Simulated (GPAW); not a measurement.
## A GW run on CuCl (Nantokite) in GPAW, with inputs changed

What do changed inputs do to GW on CuCl (Nantokite)?

Calculated with GPAW 26.7.0; PBE and many-body steps on it, plane waves.

The database entry behind the starting cell differs from later determinations by our own check (0.1 to 0.3 % short, probably kX units), so it need not match the best structure at ambient conditions.

## 1. The starting structure

Symmetry: F-43m, No. 216, cubic system. The conventional cell has a = 5.406 Å, b = 5.406 Å, c = 5.406 Å, α = 90.00°, β = 90.00°, γ = 90.00°. Nearest to Cu lie 4 Cl at 2.34 Å. Nearest to Cl lie 4 Cu at 2.34 Å. Farther neighbours and most contacts between anions are not listed.

Coordinates:

```xyz
2
Lattice="0.0000 2.7028 2.7028 2.7028 0.0000 2.7028 2.7028 2.7028 0.0000" Properties=species:S:1:pos:R:3 pbc="T T T"
Cu    0.0000    0.0000    0.0000
Cl    1.3514    1.3514    1.3514
```

The cell and positions come from the Crystallography Open Database and are kept as given unless a step says otherwise.

## 2. Base

This step: GPAW 26.7.0; G0W0 on PBE, plane waves, PAW.

Now the one-shot GW correction: screening in the RPA, then the self-energy of the levels asked for.

Input file run.py:

```python
import json
import numpy as np
from gpaw.mpi import world
from gpaw.response.g0w0 import G0W0

gw = G0W0('full.gpw',
    filename='gw',
    kpts=[0],
    bands=(7, 11),
    ecut=175,
    nbands=207,
    integrate_gamma='WS',
    ppa=True)
gw.calculate()
res = {mode: {k: v for k, v in r.items() if k != 'sigma_eskwn'}
       for mode, r in gw.all_results.items()}

if world.rank == 0:
    with open('result.json', 'w') as f:
        json.dump(res, f, default=lambda x: x.tolist())
```

Started as:

```
> mpirun -n 4 gpaw python run.py
```

Numbers of over 12 decimals in the logs are rounded to 6 here.

Output:

```text
Using integrator: PointIntegrator
FrequencyGridDescriptor(from 0.000+0.000j to 0.000+27.211j eV, 2 points)
Nonperiodic BCs:  [False False False]
Using integrator: PointIntegrator
FrequencyGridDescriptor(from 0.000+0.000j to 0.000+27.211j eV, 2 points)
Nonperiodic BCs:  [False False False]
  ___  _ _ _
 |   || | | |
 | | || | | |
 |__ ||_____|
 |___|

BZ k-points: Symmetries present (total): 24

  [... matrices ...]
216 k-points: 6 x 6 x 6 Monkhorst-Pack grid + [1/12,1/12,1/12]
16 k-points in the irreducible part of the Brillouin zone
       k-points in crystal coordinates                weights
   0:     0.00000000    0.00000000    0.00000000          1/216
   1:     0.16666667    0.16666667    0.00000000          6/216
   2:     0.16666667    0.16666667    0.16666667          8/216
   3:     0.33333333    0.16666667    0.16666667         12/216
   4:     0.33333333    0.33333333   -0.33333333         12/216
   5:     0.33333333    0.33333333    0.00000000          6/216
   6:     0.33333333    0.33333333    0.16666667         24/216
   7:     0.33333333    0.33333333    0.33333333          8/216
   8:     0.50000000    0.33333333   -0.33333333         24/216
   9:     0.50000000    0.33333333   -0.16666667         12/216
          ...
  15:     0.50000000    0.50000000    0.50000000          4/216

Distributing spins, k-points and bands (1 x 1 x 4) over 4 processes
Number of blocks: 1

Quasi particle states:
k-points (IBZ indices): [0]
Band range: (7, 11)
  [... matrices ...]
Computational parameters:
Plane wave cut-off: 175 eV
Number of bands: 207
Coulomb cutoff: None
Broadening: 0.1 eV

fxc modes: GW
Kernel: RPA
Using Godby-Needs plasmon-pole approximation:
  Fitting energy: i*E0, E0 = 1.000 Hartree
Summing all q:

Calculating screened Coulomb potential
No Coulomb truncation
FrequencyGridDescriptor(from 0.000+0.000j to 0.000+27.211j eV, 2 points)
Removing empty qpoint cache files...

Calculating chi0 body with:
    Ground state adapter containing:
    Number of spins: 1
    Number of kpoints: 216
    Number of irreducible kpoints: 16
    Number of completely occupied states: 9
    Number of partially occupied states: 9
    Occupied states memory: 1.8984375 M / cpu

    Linear response parametrization:
    q_c: [1.3877787807814457e-17, 1.3877787807814457e-17, 1.3877787807814457e-17]
    Number of frequency points: 2
    Planewave cutoff: 175.0
    Number of bands: 207
    Number of planewaves: 181
    Broadening (eta): 1e-06
    comm.size: 4
    kncomm.size: 4
    blockcomm.size: 1

    Memory estimate of potentially large arrays:
        chi0_wGG: 0.999786 M / cpu
Integrating chi0 body.

Symmetries of q_c:
    Direct symmetries (Uq -> q): 24
    Indirect symmetries (TUq -> q): 24
In total 48 allowed symmetries.

  [... matrices ...]
16 groups of equivalent kpoints. 92.592593% reduction.

Integral kind: response function
Integrating chi0 head and wings.

Symmetries of q_c:
    Direct symmetries (Uq -> q): 24
    Indirect symmetries (TUq -> q): 24
In total 48 allowed symmetries.

  [... matrices ...]
16 groups of equivalent kpoints. 92.592593% reduction.

Integral kind: response function wings

Calculating chi0 body with:
    Ground state adapter containing:
    Number of spins: 1
    Number of kpoints: 216
    Number of irreducible kpoints: 16
    Number of completely occupied states: 9
    Number of partially occupied states: 9
[... the further q-points ...]

Results:
f:      Occupation numbers
eps:     KS-eigenvalues [eV]
vxc:     KS vxc [eV]
exx:     Exact exchange [eV]
sigma:   Self-energies [eV]
dsigma:  Self-energy derivatives
Z:       Renormalization factors
qp:      QP-energies [eV]

k-point 0 (0): (0.000, 0.000, 0.000)                GW
band       f     eps     vxc     exx   sigma  dsigma       Z      qp
                                                                   GW
   7   1.000   4.357 -34.315 -42.094   6.772  -0.369   0.730   3.622
   8   1.000   4.357 -34.315 -42.094   6.772  -0.369   0.730   3.622
   9   0.000   4.899 -11.742  -7.470  -3.980  -0.221   0.819   5.139
  10   0.000  11.005 -11.809  -6.533  -4.551  -0.232   0.811  11.593
```

Wall time 4.6 min (4 MPI ranks of Arm Neoverse V1, shared host); peak memory 1.4 GiB; 19 min of CPU time.

This step gave:

| Property | Result |
| --- | --- |
| G0W0 gap on the points computed | 1.517 eV |
| least direct G0W0 gap on the computed points | 1.517 eV |
| Z at the valence top | 0.7304 |
| Z at the conduction bottom | 0.8193 |
| starting gap on the mesh | 0.5426 eV |
| k of the valence top | 0, 0, 0 |
| k of the conduction bottom | 0, 0, 0 |

The gap on the mesh goes from 0.54 eV to 1.52 eV, a correction of +0.97 eV.

## 3. Wider window of levels

Changes to run.py since step 2:

```diff
@@ -8,3 +8,3 @@
     kpts=[0],
-    bands=(7, 11),
+    bands=(3, 13),
     ecut=175,
```

Started as:

```
> mpirun -n 4 gpaw python run.py
```

Output:

```text
Using integrator: PointIntegrator
FrequencyGridDescriptor(from 0.000+0.000j to 0.000+27.211j eV, 2 points)
Nonperiodic BCs:  [False False False]
Using integrator: PointIntegrator
FrequencyGridDescriptor(from 0.000+0.000j to 0.000+27.211j eV, 2 points)
Nonperiodic BCs:  [False False False]
  ___  _ _ _
 |   || | | |
 | | || | | |
 |__ ||_____|
 |___|

BZ k-points: Symmetries present (total): 24

  [... matrices ...]
216 k-points: 6 x 6 x 6 Monkhorst-Pack grid + [1/12,1/12,1/12]
16 k-points in the irreducible part of the Brillouin zone
       k-points in crystal coordinates                weights
   0:     0.00000000    0.00000000    0.00000000          1/216
   1:     0.16666667    0.16666667    0.00000000          6/216
   2:     0.16666667    0.16666667    0.16666667          8/216
[...]
9:     0.50000000    0.33333333   -0.16666667         12/216
          ...
  15:     0.50000000    0.50000000    0.50000000          4/216

Distributing spins, k-points and bands (1 x 1 x 10) over 4 processes
Number of blocks: 1

Quasi particle states:
k-points (IBZ indices): [0]
Band range: (3, 13)
  [... matrices ...]
Computational parameters:
Plane wave cut-off: 175 eV
Number of bands: 207
Coulomb cutoff: None
Broadening: 0.1 eV

fxc modes: GW
Kernel: RPA
Using Godby-Needs plasmon-pole approximation:
  Fitting energy: i*E0, E0 = 1.000 Hartree
Summing all q:

Calculating screened Coulomb potential
No Coulomb truncation
FrequencyGridDescriptor(from 0.000+0.000j to 0.000+27.211j eV, 2 points)
Removing empty qpoint cache files...

Calculating chi0 body with:
    Ground state adapter containing:
    Number of spins: 1
    Number of kpoints: 216
    Number of irreducible kpoints: 16
    Number of completely occupied states: 9
    Number of partially occupied states: 9
    Occupied states memory: 1.8984375 M / cpu

    Linear response parametrization:
    q_c: [1.3877787807814457e-17, 1.3877787807814457e-17, 1.3877787807814457e-17]
    Number of frequency points: 2
    Planewave cutoff: 175.0
    Number of bands: 207
    Number of planewaves: 181
    Broadening (eta): 1e-06
    comm.size: 4
    kncomm.size: 4
    blockcomm.size: 1

    Memory estimate of potentially large arrays:
        chi0_wGG: 0.999786 M / cpu
Integrating chi0 body.

Symmetries of q_c:
    Direct symmetries (Uq -> q): 24
    Indirect symmetries (TUq -> q): 24
In total 48 allowed symmetries.

  [... matrices ...]
16 groups of equivalent kpoints. 92.592593% reduction.

Integral kind: response function
Integrating chi0 head and wings.

Symmetries of q_c:
    Direct symmetries (Uq -> q): 24
    Indirect symmetries (TUq -> q): 24
In total 48 allowed symmetries.

  [... matrices ...]
16 groups of equivalent kpoints. 92.592593% reduction.

Integral kind: response function wings

Calculating chi0 body with:
    Ground state adapter containing:
    Number of spins: 1
    Number of kpoints: 216
    Number of irreducible kpoints: 16
    Number of completely occupied states: 9
    Number of partially occupied states: 9
[... the further q-points ...]

Results:
f:      Occupation numbers
eps:     KS-eigenvalues [eV]
vxc:     KS vxc [eV]
exx:     Exact exchange [eV]
sigma:   Self-energies [eV]
dsigma:  Self-energy derivatives
Z:       Renormalization factors
qp:      QP-energies [eV]

k-point 0 (0): (0.000, 0.000, 0.000)                GW
band       f     eps     vxc     exx   sigma  dsigma       Z      qp
                                                                   GW
   3   1.000  -0.592 -20.043 -26.013   4.516  -0.339   0.747  -1.678
   4   1.000   2.856 -35.196 -44.794   8.388  -0.412   0.708   1.999
   5   1.000   2.856 -35.196 -44.794   8.388  -0.412   0.708   1.999
[...]
11   0.000  11.005 -11.809  -6.533  -4.551  -0.232   0.811  11.593
  12   0.000  11.005 -11.809  -6.533  -4.551  -0.232   0.811  11.593
```

Elapsed: 5.7 min, on 4 MPI ranks; peak memory 1.6 GiB; 23 min of CPU time.

This step gave:

```
G0W0 gap on the points computed              : 1.517 eV
least direct G0W0 gap on the computed points : 1.517 eV
Z at the valence top                         : 0.7304
Z at the conduction bottom                   : 0.8193
starting gap on the mesh                     : 0.5426 eV
k of the valence top                         : 0, 0, 0
k of the conduction bottom                   : 0, 0, 0
```

Against G0W0 in GPAW (6×6×6 mesh, 207 bands, screening to 175 eV, Godby-Needs plasmon pole), the gap moves by +0.000 eV.

## 4. Fit frequency of the plasmon pole

Changes to run.py since step 3:

```diff
@@ -8,3 +8,3 @@
     kpts=[0],
-    bands=(3, 13),
+    bands=(7, 11),
     ecut=175,
@@ -12,3 +12,4 @@
     integrate_gamma='WS',
-    ppa=True)
+    ppa=True,
+    E0=50.0)
 gw.calculate()
```

Started as:

```
> mpirun -n 4 gpaw python run.py
```

Output:

```text
Using integrator: PointIntegrator
FrequencyGridDescriptor(from 0.000+0.000j to 0.000+50.000j eV, 2 points)
Nonperiodic BCs:  [False False False]
Using integrator: PointIntegrator
FrequencyGridDescriptor(from 0.000+0.000j to 0.000+50.000j eV, 2 points)
Nonperiodic BCs:  [False False False]
  ___  _ _ _
 |   || | | |
 | | || | | |
 |__ ||_____|
 |___|

BZ k-points: Symmetries present (total): 24

  [... matrices ...]
216 k-points: 6 x 6 x 6 Monkhorst-Pack grid + [1/12,1/12,1/12]
16 k-points in the irreducible part of the Brillouin zone
[...]
Results:
f:      Occupation numbers
eps:     KS-eigenvalues [eV]
vxc:     KS vxc [eV]
exx:     Exact exchange [eV]
sigma:   Self-energies [eV]
dsigma:  Self-energy derivatives
Z:       Renormalization factors
qp:      QP-energies [eV]

k-point 0 (0): (0.000, 0.000, 0.000)                GW
band       f     eps     vxc     exx   sigma  dsigma       Z      qp
                                                                   GW
   7   1.000   4.357 -34.315 -42.094   6.709  -0.330   0.752   3.553
   8   1.000   4.357 -34.315 -42.094   6.709  -0.330   0.752   3.553
   9   0.000   4.899 -11.742  -7.470  -4.097  -0.204   0.830   5.044
  10   0.000  11.005 -11.809  -6.533  -4.671  -0.213   0.824  11.504
```

Elapsed: 4.1 min, on 4 MPI ranks; peak memory 1.5 GiB; 16 min of CPU time.

Numbers from this step:

| Property | Result |
| --- | --- |
| G0W0 gap on the points computed | 1.491 eV |
| least direct G0W0 gap on the computed points | 1.491 eV |
| starting gap on the mesh | 0.5426 eV |
| k of the valence top | 0, 0, 0 |
| k of the conduction bottom | 0, 0, 0 |

Against G0W0 in GPAW (6×6×6 mesh, 207 bands, screening to 175 eV, Godby-Needs plasmon pole), the gap moves by −0.025 eV.

## 5. Fewer bands

Changes to run.py since step 4:

```diff
@@ -10,6 +10,5 @@
     ecut=175,
-    nbands=207,
+    nbands=29,
     integrate_gamma='WS',
-    ppa=True,
-    E0=50.0)
+    ppa=True)
 gw.calculate()
```

Started as:

```
> mpirun -n 4 gpaw python run.py
```

Output:

```text
Using integrator: PointIntegrator
FrequencyGridDescriptor(from 0.000+0.000j to 0.000+27.211j eV, 2 points)
Nonperiodic BCs:  [False False False]
Using integrator: PointIntegrator
FrequencyGridDescriptor(from 0.000+0.000j to 0.000+27.211j eV, 2 points)
Nonperiodic BCs:  [False False False]
  ___  _ _ _
 |   || | | |
 | | || | | |
 |__ ||_____|
 |___|

BZ k-points: Symmetries present (total): 24

  [... matrices ...]
216 k-points: 6 x 6 x 6 Monkhorst-Pack grid + [1/12,1/12,1/12]
16 k-points in the irreducible part of the Brillouin zone
       k-points in crystal coordinates                weights
   0:     0.00000000    0.00000000    0.00000000          1/216
   1:     0.16666667    0.16666667    0.00000000          6/216
   2:     0.16666667    0.16666667    0.16666667          8/216
[...]
9:     0.50000000    0.33333333   -0.16666667         12/216
          ...
  15:     0.50000000    0.50000000    0.50000000          4/216

Distributing spins, k-points and bands (1 x 1 x 4) over 4 processes
Number of blocks: 1

Quasi particle states:
k-points (IBZ indices): [0]
Band range: (7, 11)
  [... matrices ...]
Computational parameters:
Plane wave cut-off: 175 eV
Number of bands: 29
Coulomb cutoff: None
Broadening: 0.1 eV

fxc modes: GW
Kernel: RPA
Using Godby-Needs plasmon-pole approximation:
  Fitting energy: i*E0, E0 = 1.000 Hartree
Summing all q:

Calculating screened Coulomb potential
No Coulomb truncation
FrequencyGridDescriptor(from 0.000+0.000j to 0.000+27.211j eV, 2 points)
Removing empty qpoint cache files...

Calculating chi0 body with:
    Ground state adapter containing:
    Number of spins: 1
    Number of kpoints: 216
    Number of irreducible kpoints: 16
    Number of completely occupied states: 9
    Number of partially occupied states: 9
    Occupied states memory: 1.8984375 M / cpu

    Linear response parametrization:
    q_c: [1.3877787807814457e-17, 1.3877787807814457e-17, 1.3877787807814457e-17]
    Number of frequency points: 2
    Planewave cutoff: 175.0
    Number of bands: 29
    Number of planewaves: 181
    Broadening (eta): 1e-06
    comm.size: 4
    kncomm.size: 4
    blockcomm.size: 1

    Memory estimate of potentially large arrays:
        chi0_wGG: 0.999786 M / cpu
Integrating chi0 body.

Symmetries of q_c:
    Direct symmetries (Uq -> q): 24
    Indirect symmetries (TUq -> q): 24
In total 48 allowed symmetries.

  [... matrices ...]
16 groups of equivalent kpoints. 92.592593% reduction.

Integral kind: response function
Integrating chi0 head and wings.

Symmetries of q_c:
    Direct symmetries (Uq -> q): 24
    Indirect symmetries (TUq -> q): 24
In total 48 allowed symmetries.

  [... matrices ...]
16 groups of equivalent kpoints. 92.592593% reduction.

Integral kind: response function wings

Calculating chi0 body with:
    Ground state adapter containing:
    Number of spins: 1
    Number of kpoints: 216
    Number of irreducible kpoints: 16
    Number of completely occupied states: 9
    Number of partially occupied states: 9
[... the further q-points ...]

Results:
f:      Occupation numbers
eps:     KS-eigenvalues [eV]
vxc:     KS vxc [eV]
exx:     Exact exchange [eV]
sigma:   Self-energies [eV]
dsigma:  Self-energy derivatives
Z:       Renormalization factors
qp:      QP-energies [eV]

k-point 0 (0): (0.000, 0.000, 0.000)                GW
band       f     eps     vxc     exx   sigma  dsigma       Z      qp
                                                                   GW
   7   1.000   4.357 -34.315 -42.094   7.277  -0.390   0.719   3.996
   8   1.000   4.357 -34.315 -42.094   7.277  -0.390   0.719   3.996
   9   0.000   4.899 -11.742  -7.470  -3.327  -0.219   0.820   5.674
  10   0.000  11.005 -11.809  -6.533  -3.613  -0.228   0.814  12.359
```

Wall time 39 s (4 MPI ranks); peak memory 1.6 GiB; 2.6 min of CPU time.

Numbers from this step:

```yaml
g0w0_gap_on_the_points_computed: 1.678 eV
least_direct_g0w0_gap_on_the_computed_points: 1.678 eV
z_at_the_valence_top: 0.7195
z_at_the_conduction_bottom: 0.8202
starting_gap_on_the_mesh: 0.5426 eV
k_of_the_valence_top: 0, 0, 0
k_of_the_conduction_bottom: 0, 0, 0
```

(Part 1 of 2 ends here.)

[Paths, hosts, dates, memory and timing lines, banners, echoed tables and standing remarks are left out of the program output.]

[Logs are printed without paths, hosts, clocks, repeated set-up lines and the standing remarks that a program may print on its own settings, such as how far it seeks lower states.]

[Runs of the session that timed out or met a known fault of the program may be left out.]

[Hosts, paths, dates, database ids (printed as entryN), source tags and the programs' standing remarks are cut or masked in the printed files.]
